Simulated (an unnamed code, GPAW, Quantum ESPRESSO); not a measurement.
# The valence band of MgTe as photoemission sees it, part 2 of 3

Aim: the valence spectrum of MgTe from He I to hard X-rays, and which orbitals make each feature.

unnamed code, Quantum ESPRESSO 7.5 and GPAW 26.7.0; DFT, PBE, plane-wave PAW, default files, scalar-relativistic (the session's first sound run).

So far. Step 2 (The base run): At this level the gap is 2.56 eV on the path.

**4. With LDA**

This step: DFT, LDA, plane-wave PAW, default files, scalar-relativistic (unnamed code).

The run is repeated with LDA on the same cell, to see how much the levels hang on the functional.

input.yaml

```yaml
crystal:
  lattice:
    - [4.52, 0.0, 0.0]
    - [-2.26, 3.9144348251, 0.0]
    - [0.0, 0.0, 7.33]
  atoms:
    - { symbol: Te, position: [0.6666666667, 0.3333333333, 0.885] }
    - { symbol: Te, position: [0.3333333333, 0.6666666667, 0.385] }
    - { symbol: Mg, position: [0.6666666667, 0.3333333333, 0.5] }
    - { symbol: Mg, position: [0.3333333333, 0.6666666667, 0.0] }
kpoints:
  mp_grid: { grid: [6, 6, 4] }
  band_path:
    path:
      - [[0.0, 0.0, 0.0], [0.5, 0.0, 0.0], [0.333333, 0.333333, 0.0], [0.0, 0.0, 0.0], [0.0, 0.0, 0.5], [0.5, 0.0, 0.5], [0.333333, 0.333333, 0.5], [0.0, 0.0, 0.5]]
      - [[0.5, 0.0, 0.5], [0.5, 0.0, 0.0]]
      - [[0.333333, 0.333333, 0.5], [0.333333, 0.333333, 0.0]]
    npoints: 10
scf:
  occupations: { method: fermi_dirac, width: 0.02 }
  n_extra_bands: 12
hamiltonian:
  xc: lda
  pseudopotentials: { kind: paw }
output:
  forces: true
  stress: true
  dos:
    projected: true
    de: 0.05
    e_range: [-28, 12]
    nscf_kmesh: { grid: [12, 12, 6] }
  fatbands: true
```

On the command line:

```sh
$ dft run input.yaml --threads 2 --pin off --max-ram 6144MiB --backend cpu --events-out ev --progress --plain --runs-dir out
```

Elapsed: 30 s, on 2 threads of Arm Neoverse V2, shared host; peak memory 0.47 GiB.

This step gave:

| Quantity | Value |
| --- | --- |
| free energy | -17460.9696 eV |
| Fermi energy | 5.722 eV |
| pressure | -0.1086 GPa |
| gap on the k-mesh | 2.317 eV |
| share of occupied states in no projected shell | 0.0179 of the occupied states in the window |
| gap on the path | 2.317 eV |
| least direct gap on the path | 2.317 eV |

Electronic bands along the path, in eV, zero at the valence-band maximum; v1 is the highest filled band, c1 the lowest empty one:

```tsv
point	v4	v3	v2	v1	c1	c2	c3	c4
Γ	-0.65	-0.15	-0.15	0.00	2.32	2.76	5.15	5.15
halfway	-1.79	-1.10	-0.38	-0.34	3.43	3.70	4.88	5.45
M	-2.11	-1.43	-1.09	-0.61	2.91	3.70	4.16	5.45
halfway	-2.10	-1.82	-1.20	-1.12	3.67	3.97	4.72	5.62
K	-2.63	-1.59	-1.53	-1.53	3.34	5.70	5.70	5.95
halfway	-2.16	-1.30	-0.68	-0.44	4.19	4.29	4.55	4.75
Γ	-0.65	-0.15	-0.15	0.00	2.32	2.76	5.15	5.15
halfway	-0.58	-0.58	-0.23	-0.23	2.92	3.05	5.18	5.18
A	-0.41	-0.41	-0.41	-0.41	3.29	3.29	5.40	5.40
halfway	-1.12	-1.12	-0.77	-0.77	3.67	3.67	4.88	4.88
L	-1.06	-1.06	-0.98	-0.98	3.04	3.04	4.07	4.07
halfway	-1.72	-1.72	-0.77	-0.77	3.51	3.51	4.63	4.63
H	-2.19	-2.19	-0.69	-0.69	3.75	3.75	4.99	4.99
halfway	-1.21	-1.21	-0.93	-0.93	4.05	4.05	4.90	4.90
A	-0.41	-0.41	-0.41	-0.41	3.29	3.29	5.40	5.40
jump to L	-1.06	-1.06	-0.98	-0.98	3.04	3.04	4.07	4.07
halfway	-1.68	-1.33	-0.85	-0.76	2.96	3.07	4.62	4.90
M	-2.11	-1.43	-1.09	-0.61	2.91	3.70	4.16	5.45
jump to H	-2.19	-2.19	-0.69	-0.69	3.75	3.75	4.99	4.99
halfway	-2.51	-1.79	-1.10	-1.10	3.83	4.50	4.50	5.85
K	-2.63	-1.59	-1.53	-1.53	3.34	5.70	5.70	5.95
```

Of the projections kept (Te s, Te p, Mg s, not projected), the largest for each band there; the rest of the weight can lie on other orbitals:

```tsv
point	v4	v3	v2	v1	c1	c2	c3	c4
Γ	Te p 0.97	Te p 0.99	Te p 0.99	Te p 0.98	Mg s 0.69	Mg s 0.61	not projected 1.00	not projected 1.00
M	Te p 0.93	Te p 0.97	Te p 0.94	Te p 0.98	not projected 0.60	not projected 0.54	not projected 0.62	not projected 0.99
K	Te p 0.98	Te p 0.97	Te p 0.95	Te p 0.95	not projected 0.99	Mg s 0.57	Mg s 0.57	not projected 1.00
Γ	Te p 0.97	Te p 0.99	Te p 0.99	Te p 0.98	Mg s 0.69	Mg s 0.61	not projected 1.00	not projected 1.00
A	Te p 0.98	Te p 0.98	Te p 0.98	Te p 0.98	Mg s 0.49	Mg s 0.49	not projected 0.99	not projected 0.99
L	Te p 0.97	Te p 0.97	Te p 0.96	Te p 0.96	not projected 0.59	not projected 0.59	not projected 0.77	not projected 0.77
```

The DOS has structure finer than the step of the table below, so its rows give means over 1 eV, whole bins alone (the curve runs from -12.0 to 8.19 eV). Peaks (eV: height): total -9.8: 9.68, -3.0: 6.09, -0.7: 7.76, 3.7: 5.12; Te 5p -3.0: 4.40, -0.7: 7.47; Te 5s -9.7: 9.23; Mg 3s -9.9: 0.752, -3.0: 1.52, 3.7: 1.35, 4.6: 0.788; Mg 3p* 4.6: 3.35, 6.0: 3.77, 6.8: 4.43, 7.6: 3.31.

* holds the states left over by the projection beside any projected weight of its own. The DOS by E, zero at the valence-band maximum; means over each step; values in states/eV/cell:

```tsv
E (eV)	total	Te 5p	Te 5s	Mg 3s	Mg 3p*
-11	0.0264	4.9e-5	0.0186	0.00769	4.2e-5
-10	3.97	0.0134	3.58	0.372	0.0111
-9	0	0	0	0	0
-8	0	0	0	0	0
-7	0	0	0	0	0
-6	0	0	0	0	0
-5	0	0	0	0	0
-4	0.00818	0.00604	4.2e-5	0.00205	4.7e-5
-3	3.29	2.41	0.0778	0.778	0.0285
-2	2.67	2.41	0.0449	0.152	0.0659
-1	5.28	5.03	0.0166	0.0618	0.163
0	0.757	0.738	4.1e-4	9.3e-4	0.0182
1	0	0	0	0	0
2	8.6e-4	3.6e-5	2.5e-4	5.7e-4	7.5e-6
3	1.24	0.137	0.0572	0.386	0.661
4	3.20	0.364	0.106	0.829	1.90
5	3.65	0.297	0.0420	0.528	2.78
6	3.46	0.165	0.0174	0.271	3.00
7	3.54	0.130	0.0142	0.220	3.18
```

This run's widths, added to any smearing of the DOS itself: Gaussian 0.1 eV, Lorentzian 0.05 eV plus 0.05 an eV of depth. Intensity against binding energy, zero at the valence-band maximum; values in % of the maximum within 13 eV:

```tsv
binding energy (eV)	21.2 eV	60 eV	600 eV	1486.7 eV	5950 eV
-1	0.583	0.703	0.662	0.653	0.600
0	4.29	4.42	4.38	4.37	3.87
1	77.4	78.6	77.9	77.7	68.3
2	39.4	43.9	41.4	40.9	36.1
3	48.9	72.5	57.3	54.1	46.8
4	1.96	2.99	2.44	2.32	2.09
5	0.526	1.06	0.892	0.851	0.876
6	0.264	0.900	0.773	0.735	0.856
7	0.171	1.22	1.06	1.00	1.26
8	0.145	2.52	2.18	2.07	2.71
9	0.253	10.6	9.28	8.79	11.7
10	1.55	81.0	69.5	65.6	87.5
11	0.203	8.02	6.73	6.32	8.36
12	-	-	-	-	-
```

Spectra as before, but with a recipe of its own (widths, and in some runs the light), which changes peak heights and what is resolved: Gaussian 0.1 eV, Lorentzian 0.05 eV plus 0.05 times the binding energy, unpolarised light, analyser at 90°, Fermi edge at 20 K; some photon energies differ too.

The two runs compared:

```tsv
quantity	this run	base run	difference
gap on the path (eV)	2.3172	2.5615	-0.244
least direct gap on the path (eV)	2.3172	2.5615	-0.244
gap on the k-mesh (eV)	2.3172	2.5615	-0.244
```

The two runs differ clearly in the gap on the k-mesh: 2.32 eV against 2.56 eV.

At this level the gap is 2.32 eV on the path.

**5. A coarser DOS mesh**

This step: DFT, PBE, plane-wave PAW, default files, scalar-relativistic (unnamed code).

A coarser mesh is cheaper; this run shows what it does to the DOS.

input.yaml, the sections that differ from step 4:

```yaml
kpoints:
  mp_grid: { grid: [6, 6, 4] }
hamiltonian:
  xc: pbe
  pseudopotentials: { kind: paw }
output:
  forces: true
  stress: true
  dos:
    projected: true
    de: 0.05
    e_range: [-28, 12]
    nscf_kmesh: { grid: [6, 6, 4] }
# crystal, scf: as in step 4
```

Run time: 7.2 s. Hardware: 2 threads; peak memory 0.38 GiB; 14 s of CPU time.

This step gave:

- free energy: -17810.9780 eV
- Fermi energy: 6.099 eV
- pressure: 2.411 GPa
- gap on the k-mesh: 2.562 eV
- share of occupied states in no projected shell: 0.0177 of the occupied states in the window

The DOS has structure finer than the step of the table below, so its rows give means over 1 eV, whole bins alone (the curve runs from -11.9 to 8.26 eV). Peaks (eV: height): total -9.6: 11.6, -3.0: 6.95, -0.8: 8.26, 4.8: 6.07; Te 5p -3.0: 5.07, -0.8: 7.94; Te 5s -9.6: 11.3; Mg 3s -9.8: 0.776, -3.0: 1.70, 3.8: 1.55, 4.8: 1.11; Mg 3p* 4.8: 4.29, 5.9: 3.72, 6.8: 4.31, 7.6: 4.37.

* holds the states left over by the projection beside any projected weight of its own. Table of DOS by E, zero at the valence-band maximum; means over each step; values in states/eV/cell:

```tsv
E (eV)	total	Te 5p	Te 5s	Mg 3s	Mg 3p*
-11	0.00123	0	8.6e-4	3.7e-4	0
-10	3.98	0.0138	3.57	0.387	0.0127
-9	0.0179	4.4e-5	0.0178	5.1e-5	8.5e-5
-8	0	0	0	0	0
-7	0	0	0	0	0
-6	0	0	0	0	0
-5	0	0	0	0	0
-4	3.9e-4	2.9e-4	0	9.7e-5	0
-3	3.25	2.39	0.0757	0.752	0.0288
-2	2.65	2.39	0.0464	0.153	0.0626
-1	5.37	5.13	0.0158	0.0609	0.162
0	0.725	0.707	1.3e-4	4.6e-4	0.0174
1	0	0	0	0	0
2	0	0	0	0	0
3	0.627	0.0631	0.0303	0.194	0.340
4	3.40	0.385	0.128	0.936	1.95
5	3.73	0.311	0.0518	0.597	2.77
6	3.52	0.147	0.0168	0.234	3.12
7	3.28	0.137	0.0150	0.252	2.88
```

This run's widths, added to any smearing of the DOS itself: Gaussian 0.15 eV, Lorentzian 0.05 eV plus 0.05 an eV of depth. The intensity by binding energy, zero at the valence-band maximum; values in % of the maximum within 13 eV:

```tsv
binding energy (eV)	21.2 eV	60 eV	250 eV	1486.7 eV	5414.7 eV
-1.0	0.564	0.540	0.559	0.635	0.586
-0.5	1.01	0.889	0.935	1.10	0.995
0.0	4.14	3.13	3.42	4.22	3.75
0.5	53.8	38.3	42.5	53.8	47.4
1.0	78.9	58.0	63.4	79.2	69.9
1.5	55.4	43.0	46.1	56.4	49.8
2.0	38.2	32.9	33.8	39.8	35.3
2.5	22.0	24.9	23.2	24.5	21.9
3.0	49.8	63.6	55.1	55.2	48.0
3.5	8.77	11.2	9.72	9.74	8.48
4.0	1.69	2.27	2.05	2.04	1.87
4.5	0.797	1.24	1.15	1.11	1.08
5.0	0.484	0.937	0.891	0.821	0.854
5.5	0.332	0.862	0.832	0.730	0.810
6.0	0.246	0.905	0.885	0.742	0.869
6.5	0.193	1.06	1.04	0.842	1.03
7.0	0.160	1.35	1.34	1.05	1.33
7.5	0.140	1.90	1.89	1.46	1.88
8.0	0.134	3.00	2.99	2.28	2.98
8.5	0.152	5.63	5.63	4.27	5.63
9.0	0.247	14.6	14.7	11.1	14.7
9.5	0.835	66.0	66.6	50.5	67.1
10.0	1.15	77.3	76.2	56.9	75.1
10.5	0.403	22.7	22.0	16.3	21.4
11.0	0.148	7.25	7.09	5.28	6.94
11.5	-	3.49	3.43	2.57	3.38
```

Maxima picked by a test of local sharpness, so broad peaks and shoulders can be missing; peaks within 0.45 eV of a curve's cut are left out. Valence peaks, by row:

```tsv
photon energy (eV)	binding energy (eV)	height (% of the maximum within 13 eV)	main shell	its share (%)
21.2	3.069	51.89	Te 5p	97.05
21.2	0.8192	100	Te 5p	99.9
60	9.769	100	Te 5s	91.55
60	3.069	66.38	Te 5p	51.32
60	0.8192	72.11	Te 5p	93.72
250	9.769	100	Te 5s	95.47
250	3.069	57.31	Te 5p	68.2
250	0.8192	79.49	Te 5p	97.53
1487	9.769	75.39	Te 5s	97.78
1487	3.069	57.29	Te 5p	87.48
1487	0.8192	100	Te 5p	99.41
5415	9.769	100	Te 5s	99.03
5415	3.019	49.57	Te 5p	88.68
5415	0.8192	88.12	Te 5p	99.39
```

Spectra as before, but with a recipe of its own (widths, and in some runs the light), which changes peak heights and what is resolved: Gaussian 0.15 eV, Lorentzian 0.05 eV plus 0.05 times the binding energy, linear light, analyser at 0°, Fermi edge at 300 K; some photon energies differ too.

**6. The same cell in Quantum ESPRESSO**

This step: DFT, PBE, plane waves, ultrasoft GBRV pseudopotentials, scalar-relativistic (Quantum ESPRESSO 7.5).

The main run's cell is run in Quantum ESPRESSO, with other potentials, to see which digits hang on the program.

scf.in

```
&control
  calculation = 'scf'
  prefix = 'pes'
  outdir = './tmp'
  pseudo_dir = './pp'
  tprnfor = .true.
  tstress = .true.
/
&system
  ibrav = 0
  nat = 4
  ntyp = 2
  ecutwfc = 40.0
  ecutrho = 200.0
  occupations = 'smearing'
  nbnd = 28
  smearing = 'fd'
  degauss = 0.00147
/
&electrons
  conv_thr = 4e-09
  mixing_beta = 0.5
  electron_maxstep = 120
/
ATOMIC_SPECIES
Te 127.6000 te_pbe_v1.uspp.F.UPF
Mg 24.3050 mg_pbe_v1.4.uspp.F.UPF
CELL_PARAMETERS angstrom
 4.520000000 0.000000000 0.000000000
 -2.260000000 3.914434825 0.000000000
 0.000000000 0.000000000 7.330000000
ATOMIC_POSITIONS crystal
Te 0.666666667 0.333333333 0.885000000
Te 0.333333333 0.666666667 0.385000000
Mg 0.666666667 0.333333333 0.500000000
Mg 0.333333333 0.666666667 0.000000000
K_POINTS automatic
6 6 4 0 0 0
```

On the command line:

```sh
$ OMP_NUM_THREADS=1 mpirun -n 2 pw.x -nk 2 -in scf.in > scf.out
```

Numbers from this step:

```yaml
free_energy: -4134.7611 eV
fermi_energy: 3.732 eV
pressure: 2.435 GPa
gap_on_the_k_mesh: 2.556 eV
```

At this level the gap is 2.56 eV on the k-mesh of the self-consistent run, which can miss the band edges.

**7. Quantum ESPRESSO: denser mesh**

The levels for the density of states are solved on the fixed potential, without another SCF cycle.

nscf.in, as its differences from scf.in of step 6:

```diff
@@ -1,3 +1,3 @@
 &control
-  calculation = 'scf'
+  calculation = 'nscf'
   prefix = 'pes'
@@ -5,4 +5,3 @@
   pseudo_dir = './pp'
-  tprnfor = .true.
-  tstress = .true.
+  verbosity = 'high'
 /
@@ -23,2 +22,3 @@
   electron_maxstep = 120
+  diago_full_acc = .true.
 /
@@ -37,2 +37,2 @@
 K_POINTS automatic
-6 6 4 0 0 0
+12 12 6 0 0 0
```

On the command line:

```sh
$ OMP_NUM_THREADS=1 mpirun -n 2 pw.x -nk 2 -in nscf.in > nscf.out
```

**8. Projected DOS and spectra**

projwfc.x splits the states by atom and shell, which the spectra need, since each shell has its own cross section.

projwfc.in

```
&projwfc
  prefix = 'pes'
  outdir = './tmp'
  filpdos = 'pes'
  ngauss = 0
  degauss = 0.00735
  DeltaE = 0.05
  Emin = -24.27
  Emax = 15.73
/
```

On the command line:

```sh
$ OMP_NUM_THREADS=1 mpirun -n 2 projwfc.x -nk 2 -in projwfc.in > projwfc.out
```

Numbers from this step:

| Quantity | Value |
| --- | --- |
| gap from the DOS mesh | 2.556 eV |
| share of occupied states in no projected shell | 0.0188 of the occupied states in the window |

Maxima picked by a test of local sharpness, so broad peaks and shoulders can be missing; peaks within 0.45 eV of a curve's cut are left out. Valence peaks, by row:

```tsv
photon energy (eV)	binding energy (eV)	height (% of the maximum within 13 eV)	main shell	its share (%)
21.2	3.033	53.38	Te 5p	96.99
21.2	0.8331	100	Te 5p	99.86
100	9.783	100	Te 5s	93.96
100	3.033	35.58	Mg 3s	49.26
100	0.8331	33.23	Te 5p	90.32
250	9.733	100	Te 5s	95.9
250	3.033	47.66	Te 5p	68.95
250	0.8331	65.32	Te 5p	97.05
1487	9.733	97.23	Te 5s	97.97
1487	3.033	59	Te 5p	87.16
1487	0.8331	100	Te 5p	99.18
5415	9.733	100	Te 5s	99.1
5415	3.033	40.04	Te 5p	88.76
5415	0.8331	69.15	Te 5p	99.14
```

Spectra as before, but with a recipe of its own (widths, and in some runs the light), which changes peak heights and what is resolved: Gaussian 0.35 eV, Lorentzian 0.1 eV plus 0.03 times the binding energy, linear light, analyser at 30°, Fermi edge at 77 K; some photon energies differ too.

**9. Quantum ESPRESSO: bands**

The bands are solved at chosen points on the fixed potential.

bands.in, as its differences from nscf.in of step 7:

```diff
@@ -1,3 +1,3 @@
 &control
-  calculation = 'nscf'
+  calculation = 'bands'
   prefix = 'pes'
@@ -36,3 +36,12 @@
 Mg 0.333333333 0.666666667 0.000000000
-K_POINTS automatic
-12 12 6 0 0 0
+K_POINTS crystal
+93
+ 0.00000000 0.00000000 0.00000000 1
+ 0.05000000 0.00000000 0.00000000 1
+ 0.10000000 0.00000000 0.00000000 1
+ 0.15000000 0.00000000 0.00000000 1
+ 0.20000000 0.00000000 0.00000000 1
+ 0.25000000 0.00000000 0.00000000 1
+ ! [... 85 more points ...]
+ 0.33333300 0.33333300 0.05000000 1
+ 0.33333300 0.33333300 0.00000000 1
```

On the command line:

```sh
$ OMP_NUM_THREADS=1 mpirun -n 2 pw.x -nk 2 -in bands.in > bands.out
```

This step gave:

```yaml
gap_on_the_path: 2.556 eV
least_direct_gap_on_the_path: 2.556 eV
```

The electronic bands at the labelled points (eV, zero at the valence-band maximum; v1 is the highest filled band, c1 the lowest empty one):

```tsv
point	v4	v3	v2	v1	c1	c2	c3	c4
Γ	-0.66	-0.15	-0.15	0.00	2.56	2.88	5.16	5.16
halfway	-1.76	-1.09	-0.38	-0.34	3.51	3.86	4.96	5.55
M	-2.09	-1.42	-1.08	-0.61	2.98	3.80	4.24	5.45
halfway	-2.09	-1.81	-1.19	-1.11	3.74	4.04	4.83	5.65
K	-2.60	-1.58	-1.51	-1.51	3.42	5.78	5.78	6.04
halfway	-2.13	-1.30	-0.68	-0.44	4.33	4.37	4.66	4.84
Γ	-0.66	-0.15	-0.15	0.00	2.56	2.88	5.16	5.16
halfway	-0.59	-0.59	-0.23	-0.23	3.04	3.25	5.18	5.18
A	-0.42	-0.42	-0.42	-0.42	3.43	3.43	5.40	5.40
halfway	-1.11	-1.11	-0.77	-0.77	3.76	3.76	4.96	4.96
L	-1.06	-1.06	-0.97	-0.97	3.14	3.14	4.10	4.10
halfway	-1.70	-1.70	-0.77	-0.77	3.60	3.60	4.69	4.69
H	-2.17	-2.17	-0.69	-0.69	3.82	3.82	5.10	5.10
halfway	-1.20	-1.20	-0.93	-0.93	4.14	4.14	5.02	5.02
A	-0.42	-0.42	-0.42	-0.42	3.43	3.43	5.40	5.40
jump to L	-1.06	-1.06	-0.97	-0.97	3.14	3.14	4.10	4.10
halfway	-1.67	-1.32	-0.84	-0.76	3.06	3.14	4.66	4.97
M	-2.09	-1.42	-1.08	-0.61	2.98	3.80	4.24	5.45
jump to H	-2.17	-2.17	-0.69	-0.69	3.82	3.82	5.10	5.10
halfway	-2.48	-1.78	-1.09	-1.09	3.91	4.57	4.57	5.96
K	-2.60	-1.58	-1.51	-1.51	3.42	5.78	5.78	6.04
```

On this path the gap is direct, 2.56 eV, with the valence top at Γ and the conduction bottom at Γ.

**10. GPAW, plane waves**

This step: DFT, PBE, PAW datasets of GPAW, plane waves, scalar-relativistic (GPAW 26.7.0).

GPAW, with its own PAW datasets and plane waves, is a further check on the main run's cell.

run.py

```python
import json
import numpy as np
from ase import Atoms
from ase.parallel import paropen
from gpaw import GPAW, PW, FermiDirac, Mixer, MixerDif, setup_paths

atoms = Atoms(['Te', 'Te', 'Mg', 'Mg'],
              cell=[[4.52, 0.0, 0.0], [-2.26, 3.914435, 0.0], [0.0, 0.0, 7.33]],
              scaled_positions=[[0.666667, 0.333333, 0.885], [0.333333, 0.666667, 0.385], [0.666667, 0.333333, 0.5], [0.333333, 0.666667, 0.0]],
              pbc=(True, True, True))
params = dict(mode=PW(420),
              xc='PBE',
              kpts={'size': (6, 6, 4), 'gamma': True},
              occupations=FermiDirac(0.02),
              nbands=-12,
              maxiter=200,
              txt='gs.txt')
atoms.calc = calc = GPAW(**params)
atoms.get_potential_energy()
ef = calc.get_fermi_level()
nk, ns = len(calc.get_ibz_k_points()), calc.get_number_of_spins()
out = dict(free=atoms.get_potential_energy(force_consistent=True), ef=ef, nel=calc.get_number_of_electrons(), cell=atoms.cell[:], frac=atoms.get_scaled_positions(wrap=False),
           eig=[[calc.get_eigenvalues(k, s) for k in range(nk)] for s in range(ns)], forces=atoms.get_forces(apply_constraint=False))
dense = calc.fixed_density(kpts={'size': (12, 12, 6), 'gamma': True}, txt='dos.txt')
out['eig_dense'] = [[dense.get_eigenvalues(k, s) for k in range(len(dense.get_ibz_k_points()))] for s in range(ns)]
dos = dense.dos(shift_fermi_level=False)
e = ef + np.arange(-28, 12, 0.05)
out['e'], out['dos'] = e - ef, dos.raw_dos(e, width=0.1)
kpts = [[0.0, 0.0, 0.0], [0.05, 0.0, 0.0], [0.1, 0.0, 0.0], [0.15, 0.0, 0.0], ..., [0.333333, 0.333333, 0.0]]  # list cut here
bands = calc.fixed_density(kpts=kpts, symmetry='off', txt='bands.txt', convergence={'bands': -3})
out['band_e'] = [[bands.get_eigenvalues(k, s) for k in range(len(kpts))] for s in range(ns)]
with paropen('out.json', 'w') as f:
    json.dump(out, f, default=lambda a: a.tolist())
```

On the command line:

```sh
$ OMP_NUM_THREADS=1 mpirun -n 2 gpaw python run.py > run.log
```

This step gave:

```
free energy                  : -13.02 eV
Fermi energy                 : 3.485 eV
gap on the path              : 2.573 eV
least direct gap on the path : 2.573 eV
gap from the DOS mesh        : 2.573 eV
```

(Continued in part 3 of 3.)

[Logs are printed without paths, hosts, clocks, repeated set-up lines and the standing remarks that a program may print on its own settings, such as how far it seeks lower states.]

[Hosts, paths, dates, database ids (printed as entryN), source tags and the programs' standing remarks are cut or masked in the printed files.]

[Maps of the electrostatic potential energy from the unnamed code leave out the sawtooth potential of an applied field or a dipole correction, so their vacuum need not be flat; work functions include it.]

[Peak lists hold at most the 14 tallest peaks of each spectrum; further lines can be left out.]
